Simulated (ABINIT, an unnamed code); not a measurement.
# MgO (P6_3/mmc): G0W0 on several meshes in ABINIT

How does the mesh move the gap of MgO (P6_3/mmc)?

Method: LDA and many-body steps on it, plane waves, in ABINIT 10.8.3.

Report form: the programs' logs are mostly left out.

**1. The starting structure**

Symmetry: P6_3/mmc, No. 194, hexagonal system. Conventional cell: a = 3.486 Å, b = 3.486 Å, c = 4.178 Å, α = 90.00°, β = 90.00°, γ = 120.00°. Nearest to Mg lie 5 O at 2.01 to 2.09 Å. Nearest to O lie 5 Mg at 2.01 to 2.09 Å. Farther neighbours and most contacts between anions are not listed.

Coordinates:

```cif
data_structure
_symmetry_space_group_name_H-M 'P 1'
_symmetry_Int_Tables_number 1
_cell_length_a 3.4864
_cell_length_b 3.4864
_cell_length_c 4.1780
_cell_angle_alpha 90.000
_cell_angle_beta 90.000
_cell_angle_gamma 120.000
_cell_volume 43.98
loop_
_atom_site_label
_atom_site_type_symbol
_atom_site_fract_x
_atom_site_fract_y
_atom_site_fract_z
_atom_site_occupancy
Mg1 Mg 0.66667 0.33333 0.75000 1
Mg2 Mg 0.33333 0.66667 0.25000 1
O3 O 0.66667 0.33333 0.25000 1
O4 O 0.33333 0.66667 0.75000 1
```

The cell and positions are those that the Materials Project relaxed with its own functionals (PBE, PBE+U or r2SCAN), kept fixed. This is not the form that MgO usually takes at ambient conditions.

**2. Empty states on the mesh, 3×3×4 mesh, 95 bands**

This step: ABINIT 10.8.3; DFT, LDA, plane waves, norm-conserving pseudopotentials.

The sums over transitions need many empty states on a uniform mesh; this step solves for them.

run.abi

```
acell 3*1.0 Angstrom
rprim 
  3.486377862706 0.000000000024 0.000000000000
  -1.743188931373 3.019291796283 0.000000000000
  0.000000000000 0.000000000000 4.178041220000
ntypat 2
znucl 12 8
natom 4
typat 1 1 2 2
xred 
  0.666666666667 0.333333333333 0.750000000000
  0.333333333333 0.666666666667 0.250000000000
  0.666666666667 0.333333333333 0.250000000000
  0.333333333333 0.666666666667 0.750000000000
pp_dirpath "pseudos"
pseudos "Mg.upf, O.upf"
ecut 38
ngkpt 3 3 4
nshiftk 1
shiftk 0 0 0
kptopt 1
chksymbreak 0
irdden 1
istwfk *1
nband 95
prtvol 0
optdriver 6
gwr_task "HDIAGO"
paral_kgb 0
occopt 1
indata_prefix "in"
outdata_prefix "out"
tmpdata_prefix "tmp"
```

Run with:

```
> OMP_NUM_THREADS=1 mpirun -n 4 abinit run.abi > log
```

The job ended after 80 s (4 MPI ranks of Arm Neoverse V1, shared host; peak memory 2.6 GiB; 5.3 min of CPU time).

Numbers from this step:

- gap: 3.366 eV
- k of the valence top: 0, 0, 0
- k of the conduction bottom: 0, 0, 0
- least direct gap: 3.366 eV
- k points computed: 9
- lowest point of the top converged band, above the valence top: 69.3419 eV

On this mesh the gap is 3.366 eV.

The density comes from a self-consistent run that is not shown.

**3. Screening, 3×3×4 mesh, 45 bands, screening to 114.3 eV**

The RPA dielectric matrix is built and inverted for each q.

This step: RPA screening on LDA, plane waves, norm-conserving pseudopotentials.

Changes to run.abi since step 2:

```diff
@@ -22,10 +22,11 @@
 chksymbreak 0
-irdden 1
 istwfk *1
-nband 95
-prtvol 0
-optdriver 6
-gwr_task "HDIAGO"
-paral_kgb 0
 occopt 1
+irdwfk 1
+optdriver 3
+nband 45
+ecuteps 4.2
+inclvkb 2
+awtr 1
+symchi 1
 indata_prefix "in"
```

Run time: 9.5 s. Hardware: 4 MPI ranks; peak memory 0.58 GiB.

Numbers from this step:

- ε∞ with local fields, on this mesh, along the program's q direction: 2.981
- the same without local fields: 3.188
- plasma frequency: 31.67 eV
- plane waves in the screening matrix: 109

Local fields lower ε∞ by 6 %. On a Γ-centred mesh this coarse the value itself is usually too large, while a short band sum pulls it down.

**4. 3×3×4**

The self-energy is evaluated for the states that the input lists, and the levels follow from it, in one-shot runs by the linearised quasiparticle equation.

This step: G0W0 on LDA, plane waves, norm-conserving pseudopotentials.

Changes to run.abi since step 3:

```diff
@@ -25,8 +25,15 @@
 irdwfk 1
-optdriver 3
+optdriver 4
 nband 45
+gwcalctyp 0
+ecutsigx 38
+symsigma 1
+nkptgw 1
+kptgw 
+  0.0000000000 0.0000000000 0.0000000000
+bdgw 
+  14 18
 ecuteps 4.2
-inclvkb 2
-awtr 1
-symchi 1
+irdscr 1
+ppmodel 1
 indata_prefix "in"
```

Run time: 2.7 s. Hardware: 4 MPI ranks; peak memory 0.15 GiB; 11 s of CPU time.

Numbers from this step:

| Quantity | Value |
| --- | --- |
| G0W0 gap on the points computed | 5.529 eV |
| starting gap on the mesh | 3.366 eV |
| k of the valence top | 0, 0, 0 |
| k of the conduction bottom | 0, 0, 0 |
| Z at the valence top | 0.804 |
| Z at the conduction bottom | 0.859 |
| least direct G0W0 gap on the computed points | 5.529 eV |

The gap on the mesh goes from 3.37 eV to 5.53 eV, a correction of +2.16 eV.

**5. Empty states on the mesh, 3×3×2 mesh, 49 bands**

This step: DFT, LDA, plane waves, norm-conserving pseudopotentials.

Changes to run.abi since step 4:

```diff
@@ -17,3 +17,3 @@
 ecut 38
-ngkpt 3 3 4
+ngkpt 3 3 2
 nshiftk 1
@@ -22,18 +22,10 @@
 chksymbreak 0
+iscf -2
+irdden 1
 istwfk *1
-occopt 1
-irdwfk 1
-optdriver 4
-nband 45
-gwcalctyp 0
-ecutsigx 38
-symsigma 1
-nkptgw 1
-kptgw 
-  0.0000000000 0.0000000000 0.0000000000
-bdgw 
-  14 18
-ecuteps 4.2
-irdscr 1
-ppmodel 1
+nband 49
+nbdbuf 4
+tolwfr 1e-09
+nstep 60
+prtvol 0
 indata_prefix "in"
```

It took 7.7 s on 4 MPI ranks; peak memory 0.26 GiB.

Numbers from this step:

```yaml
gap: 3.366 eV
k_of_the_valence_top: 0, 0, 0
k_of_the_conduction_bottom: 0, 0, 0
least_direct_gap: 3.366 eV
k_points_computed: 6
lowest_point_of_the_top_converged_band_above_the_valence_top: 36.07 eV
```

On this mesh the gap is 3.366 eV.

**6. Screening, 3×3×2 mesh, 45 bands, screening to 114.3 eV**

This step: RPA screening on LDA, plane waves, norm-conserving pseudopotentials.

Changes to run.abi since step 5:

```diff
@@ -22,10 +22,11 @@
 chksymbreak 0
-iscf -2
-irdden 1
 istwfk *1
-nband 49
-nbdbuf 4
-tolwfr 1e-09
-nstep 60
-prtvol 0
+occopt 1
+irdwfk 1
+optdriver 3
+nband 45
+ecuteps 4.2
+inclvkb 2
+awtr 1
+symchi 1
 indata_prefix "in"
```

Wall time 5.2 s (4 MPI ranks); peak memory 0.48 GiB; 20 s of CPU time.

Numbers from this step:

```yaml
eps_infinity_with_local_fields_on_this_mesh_along_the_program_s_q_direction: 3.081
the_same_without_local_fields: 3.289
plasma_frequency: 31.67 eV
plane_waves_in_the_screening_matrix: 109
```

**7. 3×3×2**

This step: G0W0 on LDA, plane waves, norm-conserving pseudopotentials.

Changes to run.abi since step 6:

```diff
@@ -25,8 +25,15 @@
 irdwfk 1
-optdriver 3
+optdriver 4
 nband 45
+gwcalctyp 0
+ecutsigx 38
+symsigma 1
+nkptgw 1
+kptgw 
+  0.0000000000 0.0000000000 0.0000000000
+bdgw 
+  14 18
 ecuteps 4.2
-inclvkb 2
-awtr 1
-symchi 1
+irdscr 1
+ppmodel 1
 indata_prefix "in"
```

Wall time 2.5 s (4 MPI ranks); peak memory 0.13 GiB; 9.7 s of CPU time.

This step gave:

```yaml
g0w0_gap_on_the_points_computed: 5.571 eV
starting_gap_on_the_mesh: 3.366 eV
k_of_the_valence_top: 0, 0, 0
k_of_the_conduction_bottom: 0, 0, 0
z_at_the_valence_top: 0.801
z_at_the_conduction_bottom: 0.856
least_direct_g0w0_gap_on_the_computed_points: 5.571 eV
```

Against G0W0 in ABINIT (3×3×4 mesh, 45 bands, screening to 114.3 eV, Godby-Needs plasmon pole), the gap moves by +0.042 eV.

**8. Empty states on the mesh, 6×6×4 mesh, 49 bands**

This step: DFT, LDA, plane waves, norm-conserving pseudopotentials.

Changes to run.abi since step 7:

```diff
@@ -17,3 +17,3 @@
 ecut 38
-ngkpt 3 3 2
+ngkpt 6 6 4
 nshiftk 1
@@ -22,18 +22,10 @@
 chksymbreak 0
+iscf -2
+irdden 1
 istwfk *1
-occopt 1
-irdwfk 1
-optdriver 4
-nband 45
-gwcalctyp 0
-ecutsigx 38
-symsigma 1
-nkptgw 1
-kptgw 
-  0.0000000000 0.0000000000 0.0000000000
-bdgw 
-  14 18
-ecuteps 4.2
-irdscr 1
-ppmodel 1
+nband 49
+nbdbuf 4
+tolwfr 1e-09
+nstep 60
+prtvol 0
 indata_prefix "in"
```

Wall time 20 s (4 MPI ranks); peak memory 0.3 GiB.

This step gave:

```
gap                                                           : 3.366 eV
k of the valence top                                          : 0, 0, 0
k of the conduction bottom                                    : 0, 0, 0
least direct gap                                              : 3.366 eV
k points computed                                             : 21
lowest point of the top converged band, above the valence top : 36.07 eV
```

On this mesh the gap is 3.366 eV.

**9. Screening, 6×6×4 mesh, 45 bands, screening to 114.3 eV**

This step: RPA screening on LDA, plane waves, norm-conserving pseudopotentials.

Changes to run.abi since step 8:

```diff
@@ -22,10 +22,11 @@
 chksymbreak 0
-iscf -2
-irdden 1
 istwfk *1
-nband 49
-nbdbuf 4
-tolwfr 1e-09
-nstep 60
-prtvol 0
+occopt 1
+irdwfk 1
+optdriver 3
+nband 45
+ecuteps 4.2
+inclvkb 2
+awtr 1
+symchi 1
 indata_prefix "in"
```

Run time: 64 s. Hardware: 4 MPI ranks; peak memory 0.98 GiB.

This step gave:

```yaml
eps_infinity_with_local_fields_on_this_mesh_along_the_program_s_q_direction: 2.886
the_same_without_local_fields: 3.088
plasma_frequency: 31.67 eV
plane_waves_in_the_screening_matrix: 109
```

**10. 6×6×4**

This step: G0W0 on LDA, plane waves, norm-conserving pseudopotentials.

Changes to run.abi since step 9:

```diff
@@ -25,8 +25,15 @@
 irdwfk 1
-optdriver 3
+optdriver 4
 nband 45
+gwcalctyp 0
+ecutsigx 38
+symsigma 1
+nkptgw 1
+kptgw 
+  0.0000000000 0.0000000000 0.0000000000
+bdgw 
+  14 18
 ecuteps 4.2
-inclvkb 2
-awtr 1
-symchi 1
+irdscr 1
+ppmodel 1
 indata_prefix "in"
```

The job ended after 3.8 s (4 MPI ranks; peak memory 0.75 GiB).

Numbers from this step:

```
G0W0 gap on the points computed              : 5.628 eV
starting gap on the mesh                     : 3.366 eV
k of the valence top                         : 0, 0, 0
k of the conduction bottom                   : 0, 0, 0
least direct G0W0 gap on the computed points : 5.628 eV
```

Against G0W0 in ABINIT (3×3×4 mesh, 45 bands, screening to 114.3 eV, Godby-Needs plasmon pole), the gap moves by +0.099 eV.

**11. The runs together**

Times are wall times on 4 MPI ranks of Arm Neoverse V1, shared host, good to a factor of about two. A run's time includes the screening step that it read.

| run | mesh | bands | screening cutoff (eV) | DFT gap (eV) | gap on the mesh (eV) | direct (eV) | ε∞ used | time |
| --- | --- | --- | --- | --- | --- | --- | --- | --- |
| 3×3×4 | 3×3×4 | 45 | 114.3 | 3.366 | 5.529 | 5.529 | 2.98 | 12 s |
| 3×3×2 | 3×3×2 | 45 | 114.3 | 3.366 | 5.571 | 5.571 | 3.08 | 7.7 s |
| 6×6×4 | 6×6×4 | 45 | 114.3 | 3.366 | 5.628 | 5.628 | 2.89 | 68 s |

**12. What came out**

| Item | Value |
| --- | --- |
| 3×3×4 | 5.529 eV |
| 3×3×2 | 5.571 eV |
| 6×6×4 | 5.628 eV |
| known limits | not at the basis limit; coarse k mesh |

In words: 3×3×2: +0.042 eV against 3×3×4. 6×6×4: +0.099 eV against 3×3×4. Bands and cutoff are finite, so the gap is not at the basis limit. The miss can reach some tenths of an eV and take either sign; the mesh is an error of its own. In the G0W0 runs levels were corrected at 1 k point alone, so a gap called «on the mesh» is the least over those, and an edge elsewhere would be missed. The 3×3×4 mesh is coarse for this cell, which bears on the long-range parts of exchange and screening.

[Paths, hosts, dates, memory and timing lines, banners, echoed tables and standing remarks are left out of the program output.]

[Logs are printed without paths, hosts, clocks, repeated set-up lines and the standing remarks that a program may print on its own settings, such as how far it seeks lower states.]

[Runs of the session that timed out or met a known fault of the program may be left out.]

[Hosts, paths, dates, database ids (printed as entryN), source tags and the programs' standing remarks are cut or masked in the printed files.]

[G0W0 gaps are taken among the corrected bands and points alone; a level outside them can change the order at an edge.]

[Where the unnamed code stands beside ABINIT at settings called matched, ABINIT's density can come from a denser mesh and the files from another edition; pairs whose starting gaps differed by over 0.03 eV were left out, so agreement reads better than it is.]
